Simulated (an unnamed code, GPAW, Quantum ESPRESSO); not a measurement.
# Monolayer H-TiS2: surface electronic structure, part 6 of 6

Wanted: the bands by layer, the work function or ionisation potential, and valence spectra of monolayer H-TiS2.

unnamed code, Quantum ESPRESSO 7.5 and GPAW 26.7.0; DFT, PBEsol, plane-wave PAW, default files, scalar-relativistic (the session's first sound run).

So far, gap on the k-mesh (eV): step 3 (relaxation, PBEsol) 0.708; step 4 (bands by layer, PBEsol) 0.649; step 5 (Quantum ESPRESSO: self-consistent run) 0.650.

### 9. GPAW, plane waves

This step: DFT, PBEsol, PAW datasets of GPAW, plane waves, scalar-relativistic (GPAW 26.7.0).

GPAW, with its own PAW datasets and plane waves, is a further check on the main run's cell.

The input, run.py:

```python
import json
import numpy as np
from ase import Atoms
from ase.parallel import paropen
from gpaw import GPAW, PW, FermiDirac, Mixer, MixerDif, setup_paths

setup_paths.insert(0, '.')
atoms = Atoms(['S', 'Ti', 'S'],
              cell=[[3.348152, 0.0, 0.0], [-1.674076, 2.899585, 0.0], [0.0, 0.0, 18.010536]],
              scaled_positions=[[0.666667, 0.333333, 0.582479], [0.333333, 0.666667, 0.5], [0.666667, 0.333333, 0.417521]],
              pbc=(True, True, True))
params = dict(mode=PW(420),
              xc='PBEsol',
              kpts={'size': (12, 12, 1), 'gamma': True},
              occupations=FermiDirac(0.02),
              nbands=-8,
              maxiter=200,
              txt='gs.txt',
              mixer=Mixer(0.05, 8, 80))
atoms.calc = calc = GPAW(**params)
atoms.get_potential_energy()
ef = calc.get_fermi_level()
nk, ns = len(calc.get_ibz_k_points()), calc.get_number_of_spins()
out = dict(free=atoms.get_potential_energy(force_consistent=True), ef=ef, nel=calc.get_number_of_electrons(), cell=atoms.cell[:], frac=atoms.get_scaled_positions(wrap=False),
           eig=[[calc.get_eigenvalues(k, s) for k in range(nk)] for s in range(ns)], forces=atoms.get_forces(apply_constraint=False))
out['v'] = calc.get_electrostatic_potential().mean(axis=(0, 1))
out['site_potential'] = calc.get_atomic_electrostatic_potentials()
dos = calc.dos(shift_fermi_level=False)
e = ef + np.arange(-30, 12, 0.05)
out['e'], out['dos'] = e - ef, dos.raw_dos(e, width=0.12)
kpts = [[0.333333, 0.333333, 0.0], [0.316667, 0.316667, 0.0], [0.3, 0.3, 0.0], [0.283333, 0.283333, 0.0], ..., [0.35, 0.3, 0.0]]  # list cut here
bands = calc.fixed_density(kpts=kpts, symmetry='off', txt='bands.txt', convergence={'bands': -2})
out['band_e'] = [[bands.get_eigenvalues(k, s) for k in range(len(kpts))] for s in range(ns)]
bands.write('bands.gpw', mode='all')
with paropen('out.json', 'w') as f:
    json.dump(out, f, default=lambda a: a.tolist())
```

Command:

```
$ gpaw-setup -f PBEsol S > setup.log
$ gpaw-setup -f PBEsol Ti > setup.log
$ OMP_NUM_THREADS=1 mpirun -n 8 gpaw python run.py > run.log
```

Numbers of over 12 decimals in the logs are rounded to 6 here.

Log:

```text
__  _  _
 | _ |_)|_||  |
 |__||  | ||/\| - 26.7.0

units:  Angstrom and eV
cores:  8
OpenMP: True

Versions:

Paths:

Git-hashes:

OMP_NUM_THREADS: 1

Environment variables:
  GPAW_CPUPY:          False
  GPAW_DEBUG:          False
  GPAW_MPI_BACKEND:    cgpaw
  GPAW_MPI_OPTIONS:    None
  GPAW_NO_C_EXTENSION: False
  GPAW_NO_GPU_MPI:     False
  GPAW_TRACE:          False
  GPAW_USE_GPUS:       False

Input parameters:
  mode=PW(ecut=420.0),
  kpts=MonkhorstPack(size=(12, 12, 1), gamma=True),
  maxiter=200,
  mixer=Pulay(name='pulay', nmaxold=8, beta=0.05, weight=80, sigma=0.015, g_ss=None),
  nbands=-8,
  occupations=Occupations(name='fermi-dirac', width=0.02, fixmagmom=False),
  xc=XC(name='PBEsol')

Diagonalizing LCAO Hamiltonian
Converting LCAO to pw mode

           S

        Ti

           S

Atoms  # Å, Bohr magnetons
|   | symbol |         x |        y |         z |    initial magnetic moments |
|---|--------|-----------|----------|-----------|-----------------------------|
| 0 |      S |  1.674078 | 0.966527 | 10.490759 | ( 0.0000,  0.0000,  0.0000) |
| 1 |     Ti | -0.000002 | 1.933058 |  9.005268 | ( 0.0000,  0.0000,  0.0000) |
| 2 |      S |  1.674078 | 0.966527 |  7.519777 | ( 0.0000,  0.0000,  0.0000) |

Unit cell  # Å
| periodic |         x |        y |         z |   lengths |     angles |
|----------|-----------|----------|-----------|-----------|------------|
|      yes |  3.348152 | 0.000000 |  0.000000 |  3.348152 |  90.000000 |
|      yes | -1.674076 | 2.899585 |  0.000000 |  3.348152 |  90.000000 |
|      yes |  0.000000 | 0.000000 | 18.010536 | 18.010536 | 119.999997 |

Number of symmetries: 2
Symmetry operations  # r_c * U_cc + t_c -> r_c
|   | kind |            matrix            |
|---|------|------------------------------|
| 0 |  E   |  1, 0, 0,  0, 1, 0,  0, 0, 1 |
| 1 |  σ   |  1, 0, 0,  0, 1, 0,  0, 0,-1 |

BZ-sampling:
  Number of BZ points: 144
  Number of IBZ points: 74

  Monkhorst-Pack size: [12, 12, 1]
  Monkhorst-Pack shift: [0.041667, 0.041667, 0.0]

K-points  # in reciprocal-cell coordinates
|     |                                coordinates |     weight |
|-----|--------------------------------------------|------------|
|   0 | ( -0.00000000,  -0.00000000,   0.00000000) | 0.00694444 |
|   1 | ( -0.00000000,   0.08333333,   0.00000000) | 0.01388889 |
|   2 | ( -0.00000000,   0.16666667,   0.00000000) | 0.01388889 |
|   3 | ( -0.00000000,   0.25000000,   0.00000000) | 0.01388889 |
|   4 | ( -0.00000000,   0.33333333,   0.00000000) | 0.01388889 |
|   5 | ( -0.00000000,   0.41666667,   0.00000000) | 0.01388889 |
|   6 | ( -0.00000000,   0.50000000,   0.00000000) | 0.00694444 |
|   7 | (  0.08333333,  -0.41666667,   0.00000000) | 0.01388889 |
|   8 | (  0.08333333,  -0.33333333,   0.00000000) | 0.01388889 |
|   9 | (  0.08333333,  -0.25000000,   0.00000000) | 0.01388889 |
| ... |                                            |            |
|  73 | (  0.50000000,   0.50000000,   0.00000000) | 0.00694444 |

Plane wave coefficients: 3481
Cutoff: 420.0 eV

Spin-components: 1 (collinear spins)
Bands:           20
Projectors:      16
Spin-degeneracy: 2
Datatype:        complex128

  Storage: CPU
  Wave functions: 82_430_080 bytes (10_303_760 per core)
  Projectors: 94_794_592 bytes (11_849_324 per core)

Parallelization:
  kpt:    8
  domain: 1
  band:   1

Density:
  Valence electrons: 24.0
  Components: 1
  Grid points: [16 16 90]
  Charge: 0.0  # |e|

Potential:
  Grid points: [16 16 90]

species:
  S:
    name:    Sulfur
    Z:       16.0
    valence: 6
    core:    10
    charge:  0.0  # [|e|]
    compensation charges:
      type: gauss
      rc: 0.24  # [Å]
      lmax: 2
    cutoffs:
      filter: 1.77  # [Å]
      core: 1.66  # [Å]
    projectors
    | kind |    occ | energy [eV] | rcut [Å] |
    |------|--------|-------------|----------|
    |   3s |  2.000 |     -17.192 |    0.974 |
    |   3p |  4.000 |      -6.978 |    0.979 |
    |    s |        |      10.020 |    0.974 |
    |    p |        |      20.234 |    0.979 |
    |    d |        |       0.000 |    0.900 |

    Using partial waves for S as LCAO basis

  Ti:
    name:    Titanium
    Z:       22.0
    valence: 12
    core:    10
    charge:  0.0  # [|e|]
    compensation charges:
      type: gauss
      rc: 0.38  # [Å]
      lmax: 2
    cutoffs:
      filter: 2.23  # [Å]
      core: 1.02  # [Å]
    projectors
    | kind |    occ | energy [eV] | rcut [Å] |
    |------|--------|-------------|----------|
    |   3s |  2.000 |     -62.441 |    1.270 |
    |   4s |  2.000 |      -4.477 |    1.270 |
    |   3p |  6.000 |     -38.776 |    1.058 |
    |   4p |  0.000 |      -1.449 |    1.058 |
    |   3d |  2.000 |      -4.275 |    1.058 |
    |    d |        |      22.937 |    1.058 |

    Using partial waves for Ti as LCAO basis

Reference energy: -44878.146307  # eV

eigensolver:
  PPCG
  Converge bands: occupied
  niter=2

density mixing:
  Pulay-Mixer
  Linear mixing parameters: 0.05
  Old densities: 8
  Fourier metric: weight=80, sigma=0.015

occupation numbers:
  Fermi-Dirac:
    width: 0.0200  # eV

poisson solver:
  ecut: 3360.0  # eV

xc functional:
  name: PBEsol with 2 nearest neighbor stencil

convergence criteria:
- Maximum [total energy] change in last 3 cyles: 0.0005 eV / valence electron
- Maximum integral of absolute [dens]ity change: 0.0001 electrons / valence electron
- Maximum integral of absolute [eigenst]ate change: 4e-08 eV^2 / valence electron
maximum number of iterations: 200

SCF iterations
|iter     |      energy | eigst |  dens |
|---------|-------------|-------|-------|
|iter:   1|  -20.076320 | +0.12 |       |
|iter:   2|  -19.864253 | -1.55 | -1.05 |
|iter:   3|  -19.486371 | -1.79 | -1.12 |
|iter:   4|  -19.427761 | -2.33 | -1.32 |
|iter:   5|  -19.364908 | -1.81 | -1.39 |
|iter:   6|  -19.460093 | -1.99 | -1.63 |
|iter:   7|  -19.356233 | -2.37 | -1.52 |
|iter:   8|  -19.354915 | -3.10 | -2.34 |
|iter:   9|  -19.354408c| -4.01 | -2.59 |
|iter:  10|  -19.354512c| -4.87 | -3.37 |
|iter:  11|  -19.354405c| -5.30 | -3.09 |
|iter:  12|  -19.354397c| -5.43 | -3.51 |
|iter:  13|  -19.354402c| -6.19 | -4.14c|
|iter:  14|  -19.354397c| -6.44 | -3.72 |
|iter:  15|  -19.354397c| -7.29 | -4.67c|
|iter:  16|  -19.354397c| -7.75c| -4.94c|

Converged in 16 steps
Energy contributions relative to reference atoms: (reference = -44878.146307)

Energy contributions:
  Kinetic:          17.226105
  Coulomb:         -19.433888
  Zero:              0.147373
  External:          0.000000
  Xc:              -17.293987
  Entropy:          -0.000000
  Spinorbit:         0.000000
  ----------------------------
  Free energy:     -19.354397
  Extrapolated:    -19.354397

dipole moment: (0.978545, -0.564961, 0.000004)  # |e|*Ang

Fermi level: -2.559
Eigenvalues  # (at kpt = [-0.000, -0.000, 0.000])
| band index |      eig [eV] | occ [0-2] |
|------------|---------------|-----------|
|          0 |       -59.358 |     2.000 |
|        ... |               |           |
|          4 |       -15.797 |     2.000 |
|          5 |       -14.470 |     2.000 |
|          6 |        -6.988 |     2.000 |
|          7 |        -4.233 |     2.000 |
|          8 |        -4.233 |     2.000 |
|          9 |        -3.270 |     2.000 |
|         10 |        -3.211 |     2.000 |
|         11 |        -3.211 |     2.000 |
|         12 |        -1.102 |     0.000 |
|         13 |         0.331 |     0.000 |
|         14 |         0.331 |     0.000 |
|         15 |         0.597 |     0.000 |
|         16 |         0.597 |     0.000 |
|         17 |         3.087 |     0.000 |
|         18 |         3.706 |     0.000 |
|         19 |         3.736 |     0.000 |

Gap: 0.651 eV
Transition (v -> c):
  (s=0, k=23, n=11, [0.17, -0.08, 0.00]) -> (s=0, k=5, n=12, [-0.00, 0.42, 0.00])
Direct/indirect transitions are different
Direct gap: 0.921 eV
Transition at: (s=0, k=26, n=11, [0.17, 0.17, 0.00])

Forces  # eV/Ang
|        x |        y |        z |
|----------|----------|----------|
| -0.00003 |  0.00001 |  0.11456 |  # S    0
|  0.00006 | -0.00003 |  0.00000 |  # Ti   1
| -0.00003 |  0.00001 | -0.11456 |  # S    2

```

Hardware: 8 MPI ranks of Intel Xeon at 2.60GHz (Ice Lake), shared host.

This step gave:

```
free energy                                                         : -19.35 eV
Fermi energy                                                        : -2.559 eV
gap on the k-mesh                                                   : 0.6515 eV
ionisation potential, upper face                                    : 6.748 eV
upper vacuum level less the lowest empty level (Kohn–Sham affinity) : 6.123 eV
ionisation potential, lower face                                    : 6.748 eV
gap on the path                                                     : 0.625 eV
```

A(k,E), total over k along the path and E. Zero: valence-band maximum.

Ten even steps from '0' (0.02 eV⁻¹) to '9' (4.23 eV⁻¹), each cell a mean:
```
334334335799999865432111112333
112456676543334566554444443111
222211111111111111112222222322
110000000122222110000000000011
221100112211111222100000001122
112222221000000012222222222211
000111111111111111112221110000
112223222345654333333333222211
221111112455555433334444421222
000012456654445655532111131000
112354443343334333122333334211
334422322210001222311111112543
455444331000000012243333333454
643333320000000001333433322236
454333222211001222232112222354
011110000122222100012221122210
000000000000000000000012210000
000000000000000000000000000000
000000000000000000000000000000
000000000000000000000000000000
000000000000000000000000000000
000000000000000000000000000000
```
Columns: k along the path (Å⁻¹) from 0 to 2.96; rows upwards: E (eV) from -7.37 to 3.57.

Peaks of A(k,E) at the labelled points: for each region the eleven nearest the zero at most, each over 6 % of that point's highest, and the highest may be left out; weight and spread sum the levels within three half widths or 0.3 eV, so near peaks share levels. Peaks of the spectral function, the first 40 of 60 rows:

```
point  weight on  E (eV)  A (1/eV)  weight near the peak  rms spread of levels (eV)
    K      total   -3.27     3.694                     3                      0.138
    K      total   -2.53     2.096                     2                      0.272
    K      total   -1.99      1.93                     2                      0.272
    K      total   -0.45     1.694                     1                          0
    K      total    1.27     1.729                     1                          0
    K      total    2.21     1.754                     1                          0
    K      total    3.57     2.356                     2                      0.134
    K        top   -3.29     1.173                  0.94                      0.135
    K        top   -2.53     0.635                 0.692                      0.268
    K        top   -1.99     0.737                 0.692                      0.268
    K        top   -0.45     0.503                   0.3                          0
    K        top    1.27     0.166                 0.091                          0
    K        top    2.21     0.113                 0.055                          0
    K     middle   -3.23     0.342                 0.258                      0.146
    K     middle   -2.53      0.42                 0.253                      0.118
    K     middle   -0.45     0.195                 0.105                          0
    K     middle    1.27     1.048                 0.627                          0
    K     middle    2.21     0.903                  0.52                          0
    K     middle    3.53     1.138                 0.827                      0.119
    Γ      total   -4.09     1.626                     1                          0
    Γ      total   -1.35     3.389                     2                          0
    Γ      total   -0.35     4.837                     3                      0.028
    Γ      total    1.79     1.756                     1                          0
    Γ      total    3.27     4.524                     4                      0.133
    Γ      total    3.43     4.519                     4                      0.133
    Γ        top   -4.09     0.425                 0.262                          0
    Γ        top   -1.35     0.625                 0.358                          0
    Γ        top   -0.35     1.289                 0.807                      0.029
    Γ        top    1.79      0.37                 0.204                          0
    Γ        top    3.45     1.332                 1.157                      0.133
    Γ     middle   -4.09     0.536                 0.331                          0
    Γ     middle   -1.35     1.207                  0.74                          0
    Γ     middle   -0.33     0.685                 0.402                      0.023
    Γ     middle    1.79     0.393                 0.225                          0
    Γ     middle    3.45     1.152                  0.96                      0.131
    M      total   -4.47     1.685                     1                          0
    M      total   -3.37     1.832                     1                          0
    M      total   -2.73     1.845                     1                          0
    M      total   -1.67     1.786                     1                          0
    M      total   -0.57     2.284                     2                      0.145
```

From the valence-band maximum. Planar mean, electrostatic potential against z:

```
z (Å)  planar mean, electrostatic potential (eV)
    0                                       6.75
    1                                       6.75
    2                                       6.75
    3                                       6.75
    4                                       6.75
    5                                       6.73
    6                                       6.36
    7                                      -1.87
    8                                      -5.94
    9                                      -14.6
   10                                      -5.78
   11                                      -2.14
   12                                       6.35
   13                                       6.73
   14                                       6.75
   15                                       6.75
   16                                       6.75
   17                                       6.75
```

The DOS has structure finer than the step of the table below, so its rows give means over 0.5 eV, whole bins alone (the curve runs from -14.1 to 6.28 eV). Peaks (eV: height): -2.72: 5.23, -1.72: 4.50, -1.12: 4.01, -0.32: 4.89, 0.78: 4.01, 3.08: 8.17, 4.38: 4.95.

DOS against E, zero at the valence-band maximum; means over each step:

E (eV), DOS (states/eV/cell) and a bar:
```
    -13.5       0.00 
    -13.0       0.21 #
    -12.5       0.75 ####
    -12.0       1.08 #####
    -11.5       2.72 ##############
    -11.0       2.45 ############
    -10.5       0.79 ####
    -10.0       0.00 
     -9.5       0.00 
     -9.0       0.00 
     -8.5       0.00 
     -8.0       0.00 
     -7.5       0.00 
     -7.0       0.00 
     -6.5       0.00 
     -6.0       0.00 
     -5.5       0.00 
     -5.0       0.00 
     -4.5       0.50 ###
     -4.0       2.00 ##########
     -3.5       2.65 #############
     -3.0       3.02 ###############
     -2.5       2.55 #############
     -2.0       2.30 ############
     -1.5       3.30 #################
     -1.0       2.94 ###############
     -0.5       2.47 ############
      0.0       2.27 ###########
      0.5       0.91 #####
      1.0       2.44 ############
      1.5       0.58 ###
      2.0       0.14 #
      2.5       2.15 ###########
      3.0       5.95 ##############################
      3.5       2.93 ###############
      4.0       2.49 #############
      4.5       2.42 ############
      5.0       0.00 
      5.5       0.00 
      6.0       0.11 #
```

Levels are drawn here with a half width of 0.2 eV, so heights of A(k,E) don't compare between steps with other widths.

### 10. The programs side by side

Each program ran the same cell and functional with its own potentials and basis. Levels are from each run's zero of energy.

```
                             quantity  unnamed    QE   GPAW
ionisation potential, upper face (eV)    6.77   6.77   6.77
                 gap on the path (eV)    0.62   0.62   0.62
                      level at K (eV)   -1.98  -1.98  -1.98
                      level at K (eV)   -0.46  -0.46  -0.46
                      level at K (eV)    1.27   1.27   1.27
                      level at K (eV)    2.21   2.21   2.22
                      level at Γ (eV)   -1.34  -1.34  -1.34
                      level at Γ (eV)   -0.38  -0.38  -0.38
                      level at Γ (eV)   -0.33  -0.33  -0.32
                      level at Γ (eV)    1.78   1.78   1.79
                      level at M (eV)   -1.67  -1.67  -1.67
                      level at M (eV)   -0.61  -0.61  -0.61
                      level at M (eV)   -0.32  -0.32  -0.32
                      level at M (eV)    0.68   0.68   0.68
```

### 11. Results

```json
{
  "ionisation potential": "6.74 eV",
  "electron affinity (Kohn–Sham)": "6.12 eV"
}
```

The valence top of monolayer H-TiS2 lies 6.74 eV below the vacuum and the lowest empty level 6.12 eV. The gap on the path is indirect, from a point between K and Γ to a point between Γ and M. The scalar-relativistic gap is 0.48 eV wider than in the crystal as given, the usual direction, since the bands that disperse along the stacking narrow in few sheets; relaxation of the sheet may add to it. At 21.2 eV the valence spectrum has its highest listed peaks within 9.45 eV at 0.3 eV (S 3p), 1.1 eV (S 3p), 1.7 eV (S 3p), 2.8 eV (S 3p) and 3.5 eV (S 3p). At 1486.7 eV the valence spectrum has its highest listed peaks within 13 eV at 0.3 eV (S 3p), 2.8 eV (S 3p), 10.9 eV (S 3s) and 11.5 eV (S 3s). The shell named is the one with most of the intensity, cross sections included, not always the one with most states there. In the main run, from 1486.7 eV towards hard X-rays the S 3s share grows by 24 points, as its cross section falls more slowly with photon energy than those of the shells it gains on. The plane-wave programs agree on the ionisation potential, upper face to 0.01 eV. The plane-wave programs agree on the gap on the path to 0.01 eV. Over the 12 levels in this table, those of QE differ from the unnamed code's by 0.001 eV on average and 0.002 eV at most, matching each to the nearest level within 0.3 eV. Over the 12 levels in this table, those of GPAW differ from the unnamed code's by 0.003 eV on average and 0.006 eV at most, matching each to the nearest level within 0.3 eV. The structure comes from a computed Materials Project entry, not from a measurement. The in-plane lattice is the parent's, not this functional's own, and band edges are sensitive to such strain. Where the k-mesh misses a band edge that the path finds, ionisation potential and affinity are moved to the path's edges (steps: bands, qe potential and gpaw). The affinity uses the Kohn–Sham gap, which is too small, so the true affinity is lower and the true ionisation potential usually higher.

[Logs are printed without paths, hosts, clocks, repeated set-up lines and the standing remarks that a program may print on its own settings, such as how far it seeks lower states.]

[Hosts, paths, dates, database ids (printed as entryN), source tags and the programs' standing remarks are cut or masked in the printed files.]

[Maps of the electrostatic potential energy from the unnamed code leave out the sawtooth potential of an applied field or a dipole correction, so their vacuum need not be flat; work functions include it.]
